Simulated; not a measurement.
**Charge state −1 of Mg_i (4-fold void) in MgS (F-43m)**

How does the lattice of MgS (F-43m) respond to Mg_i (4-fold void) at charge −1, and which states lie at the filling edge? The model is a cell of 54 host atoms with 1 Mg put in.

Calculated with an electronic-structure code; plane-wave PAW DFT, r2SCAN; relaxation and single points of a defect supercell at fixed charge in a uniform background.

## 1. Set-up

The cell holds 55 atoms: 28 Mg and 27 S. Its edges and angles: a = 12.014 Å, b = 12.014 Å, c = 12.014 Å, α = 60.0°, β = 60.0°, γ = 60.0°. It derives from MgS (space group F-43m). Nearest the centre at fractional (0.250, 0.250, 0.917): Mg55 at 0.00 Å, Mg25 at 2.45 Å, Mg7 at 2.45 Å, Mg19 at 2.45 Å, Mg29 at 2.45 Å, S8 at 2.83 Å, S20 at 2.83 Å, S30 at 2.83 Å. The cell carries charge −1.

Structure file:

```xyz
55
Lattice="0.0000 8.4952 8.4952 8.4952 0.0000 8.4952 8.4952 8.4952 0.0000" Properties=species:S:1:pos:R:3 pbc="T T T"
Mg    0.0000    0.0000    0.0000
S     1.4159    1.4159    1.4159
Mg    2.8317    2.8317    0.0000
S     4.2476    4.2476    1.4159
Mg    5.6634    5.6634    0.0000
S     7.0793    7.0793    1.4159
Mg    2.8317    0.0000    2.8317
S     4.2476    1.4159    4.2476
Mg    5.6634    2.8317    2.8317
S     7.0793    4.2476    4.2476
Mg    8.4952    5.6634    2.8317
S     9.9110    7.0793    4.2476
Mg    5.6634    0.0000    5.6634
S     7.0793    1.4159    7.0793
Mg    8.4952    2.8317    5.6634
S     9.9110    4.2476    7.0793
Mg   11.3269    5.6634    5.6634
S    12.7427    7.0793    7.0793
Mg    0.0000    2.8317    2.8317
S     1.4159    4.2476    4.2476
Mg    2.8317    5.6634    2.8317
S     4.2476    7.0793    4.2476
Mg    5.6634    8.4952    2.8317
S     7.0793    9.9110    4.2476
Mg    2.8317    2.8317    5.6634
S     4.2476    4.2476    7.0793
Mg    5.6634    5.6634    5.6634
S     7.0793    7.0793    7.0793
Mg    8.4952    8.4952    5.6634
S     9.9110    9.9110    7.0793
Mg    5.6634    2.8317    8.4952
S     7.0793    4.2476    9.9110
Mg    8.4952    5.6634    8.4952
S     9.9110    7.0793    9.9110
Mg   11.3269    8.4952    8.4952
S    12.7427    9.9110    9.9110
Mg    0.0000    5.6634    5.6634
S     1.4159    7.0793    7.0793
Mg    2.8317    8.4952    5.6634
S     4.2476    9.9110    7.0793
Mg    5.6634   11.3269    5.6634
S     7.0793   12.7427    7.0793
Mg    2.8317    5.6634    8.4952
S     4.2476    7.0793    9.9110
Mg    5.6634    8.4952    8.4952
S     7.0793    9.9110    9.9110
Mg    8.4952   11.3269    8.4952
S     9.9110   12.7427    9.9110
Mg    5.6634    5.6634   11.3269
S     7.0793    7.0793   12.7427
Mg    8.4952    8.4952   11.3269
S     9.9110    9.9110   12.7427
Mg   11.3269   11.3269   11.3269
S    12.7427   12.7427   12.7427
Mg    9.9110    9.9110    4.2476
```

Known beforehand: the electronic dielectric constant, 4.14, and the static one, 6.73, computed on the host (DFPT, PBEsol, on the r2SCAN cell), and a cell off the functional's own equilibrium shifts the ionic part.

The cell's shortest repeat is 12.0 Å.

Spin is on, and the cell's moment is fixed at 1 μB.

## 2. Relaxation, r2SCAN

Random displacements of about 0.05 Å break the site symmetry at the start, so that the relaxation can reach a distorted minimum if there is one. Forces are taken at one point at (¼, ¼, ¼). The cell holds 1 electron more than the neutral one, with a uniform background that keeps it neutral on the whole. The electron count is odd, so at least one spin is unpaired; this run locks the moment at 1 μB.

Contents of qm1_M1.relax/input.yaml:

```yaml
crystal:
  lattice:
    - [0.0, 2.83172021, 2.83172021]
    - [2.83172021, 0.0, 2.83172021]
    - [2.83172021, 2.83172021, 0.0]
  atoms:
    - { symbol: Mg, position: [0.0, 0.0, 0.0] }
    - { symbol: S, position: [0.25, 0.25, 0.25] }
  supercell: [3, 3, 3]
  defects: [{ interstitial: { symbol: Mg, position: [0.25, 0.25, 0.916667] } }]
total_charge: -1
basis:
  ecutwfc: 500
  xc_grid: 2
hamiltonian:
  xc: r2scan
  pseudopotentials: { kind: paw, paw: { folder: soft_1 } }
kpoints:
  mp_grid: { grid: [1, 1, 1], shift: [0.25, 0.25, 0.25] }
magnetization:
  spin_polarized: true
  initial_magnetization: 1
  spin_locking: { lock_magnetization: hard }
scf:
  occupations: { method: fixed }
  max_iter: 100
output:
  forces: true
  charged_corrections: { epsilon: 4.14, static_epsilon: 6.73 }
relax:
  f_tol: 0.02
  max_steps: 80
  random_displacement: { amplitude: 0.05, seed: 6063 }
checkpoint:
  write: "../qm1_M1.relax.run"
  compress: false
  write_wavefunctions: true
  write_every: 100000
```

Command:

```console
> dft run input.yaml --threads 4 --pin off --max-ram 15073MiB --backend cpu --events-out ev --progress --plain --runs-dir out
```

Numbers of over 12 decimals in the logs are rounded to 6 here.

The log of the run:

```text
[... repeated set-up lines and file paths are left out, and long positions are rounded to six places ...]
Warning: This run holds its total moment fixed (magnetization.spin_locking.lock_magnetization: hard) and mixes its density by anderson or broyden (scf.mixing.algorithm, typed or taken by auto). [...]
Engine: dft, aarch64-unknown-linux-gnu
Pseudopotentials: kind: paw
Pseudopotential: Mg, paw, valence charge 10, recommended cutoff 500 eV (meta_gga), soft_1/Mg.paw
Pseudopotential: S, paw, valence charge 6, recommended cutoff 500 eV (meta_gga), soft_1/S.paw
Functional definition: r2SCAN
  parameter k0 = 0.174
  parameter k1 = 0.065
  parameter a1 = 4.9479
  exchange = r2scan_x(k0 = k0, k1 = k1, a1 = a1)
  correlation = r2scan_c
Crystal: 55 atoms, lattice volume = 1226.153 Å³
Basis set: ecut = 500 eV, 30923 PW (Γ), exchange–correlation on 180×180×180 points (8 copies of the dense FFT grid, shifted against one another)
Bands: 277, of which v1, the nominal top of the filled ones, is band 222 counted from 1 (221 counted from 0)
Symmetry: 1 space group operations
k-points: 1
Non-local potential: Mg, projectors of the file, l = 0: 3, l = 1: 2, l = 2: 1
Non-local potential: S, projectors of the file, l = 0: 2, l = 1: 2, l = 2: 1
PAW form: soft (Blöchl's): semilocal exchange-correlation on the pseudo side does not see the compensation charge
PAW frozen core: Mg, regenerated for the run's functional (the file was generated under x = pbe(κ = 0.804, μ = 0.219515), c = pbe(β = 0.066725))
PAW frozen core: S, regenerated for the run's functional (the file was generated under x = pbe(κ = 0.804, μ = 0.219515), c = pbe(β = 0.066725))
PAW one-centre angular grid: Mg, 302 points (default); XC on 224 Gauss nodes
PAW one-centre angular grid: S, 302 points (default); XC on 160 Gauss nodes
Initial density: superposition of atomic densities (chi_scale 0.1, normalization cell, long waves kept (reshape's long-wave potential 0.18 eV rms))
Starting moments: Σ|m| = 1 μB on 55 of 55 sites
Initial wavefunctions: pseudopotential atomic-orbital guess
Functional: x = r2scan, c = r2scan; τ floored in thin density (d = 2e-4 eV/Å³)
SCF iter   1: F=—  HF=-78468.698782 eV  |F-HF|=—  |Δ(HF+E_count)|=         —  Δρ=1.96e-2 (↑1.76e-2 ↓1.96e-2)  dr2=1.88e1  dr2_τ=1.02e-1  dr2_m=2.05e-2  M=1.000 μB ∫|m|=1.001 μB  β_m=1.20  ethr=3.10e-3  ⟨swp⟩=6.0  Hψ=1618  notcnv=0  defer=104
preconditioner: auto → Resta (q_TF=auto, 2.303 Å⁻¹)  ε∞=3.7  [insulator: Δε(μ)=0.244 eV  Ē_g=8.277 eV  n_scr=258 (ndim 8)  ℏωp=13.6 eV  f_vac=0.000  ε∞_Penn≈3.7]
spin=Collinear: Resta preconditioning applied to the charge; magnetization (m = ρ↑ − ρ↓) channel mixes plain (no charge-response kernel on spin).
SCF iter   2: F=—  HF=-78468.875591 eV  |F-HF|=—  |Δ(HF+E_count)|=   1.77e-1  Δρ=1.34e-2 (↑1.34e-2 ↓1.31e-2)  dr2=9.58e0  dr2_τ=2.75e-2  dr2_m=1.13e-3  M=1.000 μB ∫|m|=1.050 μB  β_m=1.20  ethr=3.10e-3  ⟨swp⟩=3.0  Hψ=620  notcnv=0  defer=100  κ⁻¹=1.0e0(r=1)
SCF iter   3: F=—  HF=-78470.165783 eV  |F-HF|=—  |Δ(HF+E_count)|=    1.29e0  Δρ=3.99e-3 (↑3.99e-3 ↓3.85e-3)  dr2=8.05e-1  dr2_τ=4.56e-3  dr2_m=7.07e-3  M=1.000 μB ∫|m|=1.098 μB  β_m=1.20  ethr=2.16e-3  ⟨swp⟩=4.0  Hψ=1456  notcnv=0  defer=102  κ⁻¹=2.0e-2(r=2)
SCF iter   4: F=—  HF=-78470.388056 eV  |F-HF|=—  |Δ(HF+E_count)|=   2.22e-1  Δρ=2.58e-3 (↑2.43e-3 ↓2.58e-3)  dr2=3.30e-1  dr2_τ=1.49e-3  dr2_m=1.31e-3  M=1.000 μB ∫|m|=1.068 μB  β_m=1.20  ethr=1.82e-4  ⟨swp⟩=2.0  Hψ=532  notcnv=0  defer=106  κ⁻¹=9.9e-3(r=3)
SCF iter   5: F=—  HF=-78470.445814 eV  |F-HF|=—  |Δ(HF+E_count)|=   5.78e-2  Δρ=7.32e-4 (↑7.13e-4 ↓7.32e-4)  dr2=2.57e-2  dr2_τ=1.76e-4  dr2_m=1.39e-3  M=1.000 μB ∫|m|=1.054 μB  β_m=1.20  ethr=7.45e-5  ⟨swp⟩=3.5  Hψ=856  notcnv=0  defer=107  κ⁻¹=2.2e-3(r=4)
SCF iter   6: F=—  HF=-78470.453051 eV  |F-HF|=—  |Δ(HF+E_count)|=   7.24e-3  Δρ=5.04e-4 (↑4.85e-4 ↓5.04e-4)  dr2=1.11e-2  dr2_τ=6.80e-5  dr2_m=1.10e-5  M=1.000 μB ∫|m|=1.056 μB  β_m=1.20  ethr=5.81e-6  ⟨swp⟩=2.0  Hψ=625  notcnv=0  defer=107  κ⁻¹=2.4e-4(r=5)
SCF iter   7: F=—  HF=-78470.459032 eV  |F-HF|=—  |Δ(HF+E_count)|=   5.98e-3  Δρ=2.04e-4 (↑2.04e-4 ↓1.83e-4)  dr2=1.71e-3  dr2_τ=1.67e-5  dr2_m=1.36e-5  M=1.000 μB ∫|m|=1.058 μB  β_m=1.20  ethr=2.50e-6  ⟨swp⟩=2.0  Hψ=849  notcnv=0  defer=107  κ⁻¹=6.4e-5(r=6)
SCF iter   8: F=—  HF=-78470.460651 eV  |F-HF|=—  |Δ(HF+E_count)|=   1.62e-3  Δρ=1.05e-4 (↑1.05e-4 ↓1.03e-4)  dr2=4.35e-4  dr2_τ=3.87e-6  dr2_m=7.89e-7  M=1.000 μB ∫|m|=1.056 μB  β_m=1.20  ethr=3.86e-7  ⟨swp⟩=2.0  Hψ=723  notcnv=0  defer=107  κ⁻¹=1.0e-5(r=7)
SCF iter   9: F=—  HF=-78470.460839 eV  |F-HF|=—  |Δ(HF+E_count)|=   1.88e-4  Δρ=3.45e-5 (↑3.45e-5 ↓3.28e-5)  dr2=4.38e-5  dr2_τ=2.92e-7  dr2_m=1.27e-6  M=1.000 μB ∫|m|=1.055 μB  β_m=1.20  ethr=9.82e-8  ⟨swp⟩=2.0  Hψ=839  notcnv=0  defer=107  κ⁻¹=3.2e-6(r=8)
SCF iter  10: F=—  HF=-78470.460865 eV  |F-HF|=—  |Δ(HF+E_count)|=   2.69e-5  Δρ=1.84e-5 (↑1.84e-5 ↓1.78e-5)  dr2=1.06e-5  dr2_τ=1.59e-7  dr2_m=5.22e-8  M=1.000 μB ∫|m|=1.055 μB  β_m=1.20  ethr=2.26e-9  ⟨swp⟩=4.5  Hψ=1612  notcnv=0  κ⁻¹=4.8e-7(r=8)
SCF iter  11: F=—  HF=-78470.460875 eV  |F-HF|=—  |Δ(HF+E_count)|=   9.94e-6  Δρ=1.02e-5 (↑9.87e-6 ↓1.02e-5)  dr2=3.51e-6  dr2_τ=4.42e-8  dr2_m=4.60e-8  M=1.000 μB ∫|m|=1.056 μB  β_m=1.20  ethr=2.26e-9  ⟨swp⟩=4.0  Hψ=1601  notcnv=0  κ⁻¹=3.9e-6(r=8)
SCF iter  12: F=-78470.460880 eV  HF=-78470.460880 eV  |F-HF|=1.11e-7  |Δ(HF+E_count)|=   4.62e-6  Δρ=3.26e-6 (↑2.79e-6 ↓3.26e-6)  dr2=3.51e-7  dr2_τ=2.31e-9  dr2_m=2.33e-8  M=1.000 μB ∫|m|=1.056 μB  ethr=7.92e-10  ⟨swp⟩=3.5  Hψ=1223  notcnv=0
SCF 1 converged in 12 iterations: F = -78470.460880 eV  dr2 = 3.51e-7
  greatest PAW one-centre occupation: 1.000 electrons in one spin orbital (limit 2), on the Mg atom at site 54 (counted from 0), in its partial waves of l = 0
relax step   1: F+E_penalty+E_count = -78470.46087986 eV  Δ(F+E_penalty+E_count) = +0.000e0 eV  max|allowed force component| = 1.533e0 eV/Å  Δτ_max = 0.0000 Å  (12 SCF iters, dr2 threshold 1.00e-5 eV, accepted)
[... the SCF cycles and remarks between the steps are left out from here to the last step ...]
relax step   2: F+E_penalty+E_count = -78471.70563330 eV  Δ(F+E_penalty+E_count) = -1.245e0 eV  max|allowed force component| = 6.505e-1 eV/Å  Δτ_max = 0.1459 Å  (7 SCF iters, dr2 threshold 1.00e-4 eV, accepted)
relax step   3: F+E_penalty+E_count = -78471.98513159 eV  Δ(F+E_penalty+E_count) = -2.795e-1 eV  max|allowed force component| = 2.899e-1 eV/Å  Δτ_max = 0.2000 Å  (8 SCF iters, dr2 threshold 2.64e-5 eV, accepted)
[...]
SCF iter   3: F=—  HF=-78472.934242 eV  |F-HF|=—  |Δ(HF+E_count)|=   1.11e-3  Δρ=2.18e-4 (↑2.08e-4 ↓2.18e-4)  dr2=1.13e-3  dr2_τ=2.28e-5  dr2_m=1.55e-6  M=1.000 μB ∫|m|=1.170 μB  β_m=1.20  ethr=8.56e-7  ⟨swp⟩=2.0  Hψ=845  notcnv=0  defer=107  κ⁻¹=9.2e-2(r=2)
SCF iter   4: F=—  HF=-78472.935056 eV  |F-HF|=—  |Δ(HF+E_count)|=   8.14e-4  Δρ=5.11e-5 (↑5.09e-5 ↓5.11e-5)  dr2=1.27e-4  dr2_τ=9.64e-7  dr2_m=6.89e-7  M=1.000 μB ∫|m|=1.169 μB  β_m=1.20  ethr=2.54e-7  ⟨swp⟩=2.0  Hψ=897  notcnv=0  defer=104  κ⁻¹=3.8e-3(r=3)
SCF iter   5: F=—  HF=-78472.935131 eV  |F-HF|=—  |Δ(HF+E_count)|=   7.58e-5  Δρ=2.41e-5 (↑2.41e-5 ↓1.94e-5)  dr2=3.12e-5  dr2_τ=8.87e-8  dr2_m=6.15e-7  M=1.000 μB ∫|m|=1.168 μB  β_m=1.20  ethr=2.87e-8  ⟨swp⟩=2.5  Hψ=853  notcnv=0  defer=103  κ⁻¹=1.4e-3(r=4)
SCF iter   6: F=—  HF=-78472.935704 eV  |F-HF|=—  |Δ(HF+E_count)|=   5.73e-4  Δρ=1.21e-5 (↑9.90e-6 ↓1.21e-5)  dr2=7.41e-6  dr2_τ=3.38e-8  dr2_m=1.24e-7  M=1.000 μB ∫|m|=1.168 μB  β_m=1.20  ethr=7.04e-9  ⟨swp⟩=2.0  Hψ=765  notcnv=0  defer=102  κ⁻¹=4.1e-4(r=5)
SCF iter   7: F=—  HF=-78472.935707 eV  |F-HF|=—  |Δ(HF+E_count)|=   2.45e-6  Δρ=5.81e-6 (↑5.79e-6 ↓5.81e-6)  dr2=1.85e-6  dr2_τ=1.17e-8  dr2_m=1.55e-8  M=1.000 μB ∫|m|=1.168 μB  β_m=1.20  ethr=1.67e-9  ⟨swp⟩=2.5  Hψ=764  notcnv=0  defer=102  κ⁻¹=6.2e-5(r=6)
SCF iter   8: F=—  HF=-78472.935708 eV  |F-HF|=—  |Δ(HF+E_count)|=   9.12e-7  Δρ=2.54e-6 (↑2.54e-6 ↓2.29e-6)  dr2=2.54e-7  dr2_τ=1.89e-9  dr2_m=6.00e-9  M=1.000 μB ∫|m|=1.167 μB  β_m=1.20  ethr=4.17e-10  ⟨swp⟩=2.5  Hψ=844  notcnv=0  defer=102  κ⁻¹=1.9e-5(r=7)
SCF iter   9: F=—  HF=-78472.935708 eV  |F-HF|=—  |Δ(HF+E_count)|=   1.74e-7  Δρ=1.36e-6 (↑1.24e-6 ↓1.36e-6)  dr2=6.54e-8  dr2_τ=2.84e-10  dr2_m=7.59e-10  M=1.000 μB ∫|m|=1.167 μB  β_m=1.20  ethr=2.26e-11  ⟨swp⟩=4.5  Hψ=1608  notcnv=0  κ⁻¹=3.4e-6(r=8)
SCF iter  10: F=-78472.935708 eV  HF=-78472.935708 eV  |F-HF|=9.11e-9  |Δ(HF+E_count)|=   4.75e-8  Δρ=6.33e-7 (↑6.33e-7 ↓6.14e-7)  dr2=1.25e-8  dr2_τ=6.76e-11  dr2_m=3.98e-10  M=1.000 μB ∫|m|=1.167 μB  ethr=1.48e-11  ⟨swp⟩=4.0  Hψ=1480  notcnv=0
SCF 19 converged in 10 iterations: F = -78472.935708 eV  dr2 = 1.25e-8
relax step  19: F+E_penalty+E_count = -78472.93570799 eV  Δ(F+E_penalty+E_count) = -6.559e-3 eV  max|allowed force component| = 1.604e-2 eV/Å  Δτ_max = 0.0278 Å  (10 SCF iters, accepted)
NSCF: frozen V_eff on 1 k-points
the band table was solved once a step of the walk had ended and its energy, with any forces and stress, was formed, with the checks that follow a solve (2590 applications of the Hamiltonian). They found nothing against the state; [...]
iter 1 solved again at ethr=2.82e-12 eV; its pass at ethr=3.10e-3 eV (dr2=1.25e-8 eV) is discarded
SCF iter   1: F=—  HF=-78472.935708 eV  |F-HF|=—  |Δ(HF+E_count)|=         —  Δρ=6.33e-7 (↑6.33e-7 ↓6.13e-7)  dr2=1.24e-8  dr2_τ=6.78e-11  dr2_m=3.98e-10  M=1.000 μB ∫|m|=1.167 μB  β_m=1.20  ethr=2.82e-12  ⟨swp⟩=1.0  Hψ=1540  notcnv=0
SCF iter   2: F=-78472.935708 eV  HF=-78472.935708 eV  |F-HF|=3.26e-9  |Δ(HF+E_count)|=   8.89e-9  Δρ=4.57e-7 (↑4.45e-7 ↓4.57e-7)  dr2=7.56e-9  dr2_τ=3.19e-11  dr2_m=5.27e-11  M=1.000 μB ∫|m|=1.167 μB  ethr=2.81e-12  ⟨swp⟩=3.0  Hψ=1073  notcnv=0
SCF 20 converged in 2 iterations: F = -78472.935708 eV  dr2 = 7.56e-9
NSCF: frozen V_eff on 1 k-points
the band table was solved once a step of the walk had ended and its energy, with any forces and stress, was formed, with the checks that follow a solve (1814 applications of the Hamiltonian). They found nothing against the state; [...]
SCF converged after 2 iterations
Stability not checked: this state was not tested for a lower state beside it, because the mixer in use, unlike msr1, does not test its closes by its own steps (another_mixer; see scf.mixing.algorithm and scf.lower_state_search)
Magnetization: 1.0000 μB (222.0000 up, 221.0000 down)
Absolute magnetization: 1.1615 μB (∫|ρ↑−ρ↓|, with the PAW one-centre terms)
Spin contamination: 0.0058 ħ² per cell (⟨S²⟩ above its minimum at these occupations)
Per-site moments (μB) at R_I (Å): [(-0.000146473, 0.992351), (-0.00186137, 0.992351), (0.00129857, 0.996067), [... 52 left out ...]
Free energy (F): -78472.935708 eV
Harris-Foulkes:  -78472.935708 eV  (|F-HF|=3.26e-9)
Internal energy: -78472.935708 eV  (E = F + TS)
E sigma→0 (E₀):  -78472.935708 eV
Fermi energy:    6.312251 (↑ 6.312251, ↓ 6.173000) eV
--- Per-component energies (eV) ---
  E_band       = -10763.677399
  E_kinetic    = 4862.866165
  E_local      = -55327.292893  (includes V_loc(G=0)·N_el)
  E_nonlocal   = 6390.412672
  E_hartree    = 19261.919701
  E_xc         = -3008.501441
  E_vxc        = -3468.499713  (∫ρ·V_xc dr)
  E_paw        = -25196.913369  (= ΣΔE_a)
  E_vpaw       = -1925.886827  (= ΣTr[D̂ρ^β])
  E_aug_tail   = -0.000588  (compensation charges beyond the density's cutoff)
  E_vtau       = 180.884777  (kinetic-family band-sum trace: ∫τ·v_τ [+ j·A + Jᵃ·Aᵃ] dr)
  E_ewald      = -25451.728429
  E_core_change = -3.697527  (= ΣΔE_core)
  E_smearing   = -0.000000  (= −TS)
  E_closure    = 0.000000  (closes the sum)
  E_deformation_potential = -10.642933  (in the stress; not in F)
  Σ components = -78472.935708   (vs F -78472.935708, Δ=0.00e0)
--- Forces (eV/Å), atoms counted from 1 ---
  atom   1  Mg     0.00210849     0.00200611     0.00309554
  atom   2  S     -0.00131298    -0.00068385    -0.00051900
  [... 4 atoms left out ...]
  atom   7  Mg    -0.00455259    -0.00165385     0.01062826
  atom   8  S      0.00663130     0.00004413    -0.00213054
  [... 3 atoms left out ...]
  atom  12  S     -0.00285499     0.00132485    -0.00469053
  [... 6 atoms left out ...]
  atom  19  Mg    -0.00275400    -0.00579835     0.01083791
  atom  20  S      0.00119656     0.00701467    -0.00197906
  [... 4 atoms left out ...]
  atom  25  Mg     0.01008579     0.00979184    -0.00356820
  [... 3 atoms left out ...]
  atom  29  Mg    -0.00717255    -0.00869812    -0.00487200
  atom  30  S     -0.00162512     0.00021933    -0.00153493
  [... 24 atoms left out ...]
  atom  55  Mg     0.01075157     0.01028579    -0.01435060
  max |Σ_I F_I| component: 1.03e-2 eV/Å
--- Charged-cell corrections in eV (Makov–Payne, q = -1.000 e, ε = 6.730) ---
  F (periodic)     = -78472.935708  (uncorrected; the corrections below are reported, never added to it)
  E_corr1          = +0.288690  (monopole, q²α_M/2εL)
  F Makov-Payne    = -78472.647018  (F + E_corr1; no measured alignment; for a localised charge, not one spread in a band: unchecked)
  no potential alignment in this run, which stands beside a crystal: run the host's input off dft write-host-input, and read the two finished runs by dft place-levels (neither reads a slab, a wire or a sheet, whose cell leaves a vacuum)
--- Band table (eV) ---
  k-point 0 ↑: bands = ["-74.0503", "-73.7681", "-73.7680", "-73.7164", [... 269 left out ...] "11.1942", "11.2111", "11.2614", "11.3390"]
  k-point 0 ↓: bands = ["-74.0500", "-73.7682", "-73.7681", "-73.7164", [... 269 left out ...] "11.2146", "11.2318", "11.2954", "11.3626"]
--- Relaxed structure (19 steps of the walk, 16 accepted, 0 SCFs on fresh bases) ---
  F+E_penalty+E_count = -78472.93570799 eV   max|allowed force component| = 1.604e-2 eV/Å
  atoms:
    - { symbol: Mg, position: [-0.003564, -0.003752, 0.012738] }
    - { symbol: S, position: [0.072741, 0.072540, 0.105122] }
    [... 4 atoms left out ...]
    - { symbol: Mg, position: [0.016057, 0.321553, 0.011800] }
    - { symbol: S, position: [0.047440, 0.433805, 0.110590] }
    [... 3 atoms left out ...]
    - { symbol: S, position: [0.099244, 0.411420, 0.745775] }
    [... 6 atoms left out ...]
    - { symbol: Mg, position: [0.321762, 0.015772, 0.011880] }
    - { symbol: S, position: [0.434065, 0.047124, 0.110621] }
    [... 4 atoms left out ...]
    - { symbol: Mg, position: [0.285667, 0.285375, 0.094665] }
    [... 3 atoms left out ...]
    - { symbol: Mg, position: [0.344234, 0.343871, 0.590247] }
    - { symbol: S, position: [0.432421, 0.432185, 0.667848] }
    [... 24 atoms left out ...]
    - { symbol: Mg, position: [0.298841, 0.298509, 0.854454] }
```

Run time: 22 min. Hardware: 4 threads of Arm Neoverse V1, shared host; peak memory 5.1 GiB.

Step by step:

| step | energy less that of the first step (eV) | largest force component (eV/Å) |
| --- | --- | --- |
| 1 | 0.0000 | 1.5329 |
| 2 | -1.2448 | 0.6505 |
| 3 | -1.5243 | 0.2899 |
| 4 | -1.6688 | 0.2240 |
| 5 | -1.8149 | 0.4215 |
| 6 | -1.9252 | 0.4435 |
| 7 | -1.8866 | 0.4705 |
| 8 | -1.9949 | 0.1745 |
| 9 | -2.0202 | 0.1186 |
| 10 | -2.0701 | 0.1997 |
| 11 | -2.2639 | 0.3812 |
| 12 | -2.4325 | 0.1956 |
| 13 | -2.4356 | 0.1782 |
| 14 | -2.4389 | 0.3592 |
| 15 | -2.4658 | 0.0957 |
| 16 | -2.4683 | 0.1108 |
| 17 | -2.4483 | 0.1490 |
| 18 | -2.4643 | 0.1487 |
| 19 | -2.4748 | 0.0160 |

Relaxation steps 7, 17, 18 were tried and not accepted.

The atoms that moved most (Å, from the sites as typed, ahead of the random displacement, the mean shift of all atoms taken out):

| atom | dx | dy | dz | length |
| --- | --- | --- | --- | --- |
| Mg25 | 0.399 | 0.399 | -0.818 | 0.994 |
| S30 | -0.564 | -0.564 | 0.260 | 0.839 |
| Mg55 | -0.114 | -0.114 | 0.821 | 0.837 |
| Mg29 | -0.557 | -0.557 | 0.176 | 0.807 |
| S28 | -0.429 | -0.429 | 0.219 | 0.644 |
| Mg27 | -0.285 | -0.284 | -0.138 | 0.425 |
| S20 | -0.074 | 0.380 | -0.165 | 0.421 |
| S8 | 0.379 | -0.073 | -0.165 | 0.420 |

The largest force component ends at 0.0160 eV/Å, within the tolerance of 0.02 eV/Å. The energy fell by 2.47 eV, counted from the randomly displaced start.

Neighbours of Mg55 at the end:

| atom | distance (Å) |
| --- | --- |
| S30 | 2.358 |
| S24 | 2.720 |
| S12 | 2.721 |
| Mg25 | 2.737 |
| Mg29 | 2.740 |
| Mg19 | 2.890 |
| Mg7 | 2.890 |
| S20 | 3.469 |
| S8 | 3.469 |

(Part 1 of 2 ends here.)

[Logs are printed without paths, hosts, clocks, repeated set-up lines and the standing remarks that a program may print on its own settings, such as how far it seeks lower states.]

[Hosts, paths, dates, database ids (printed as entryN), source tags and the programs' standing remarks are cut or masked in the printed files.]

[A defect's name tells the site on which it was built; relaxed atoms can leave that site.]

[For some hosts the program warned that the k-mesh of the response run may be too coarse for force constants and the static dielectric constant; such warnings are not shown here.]
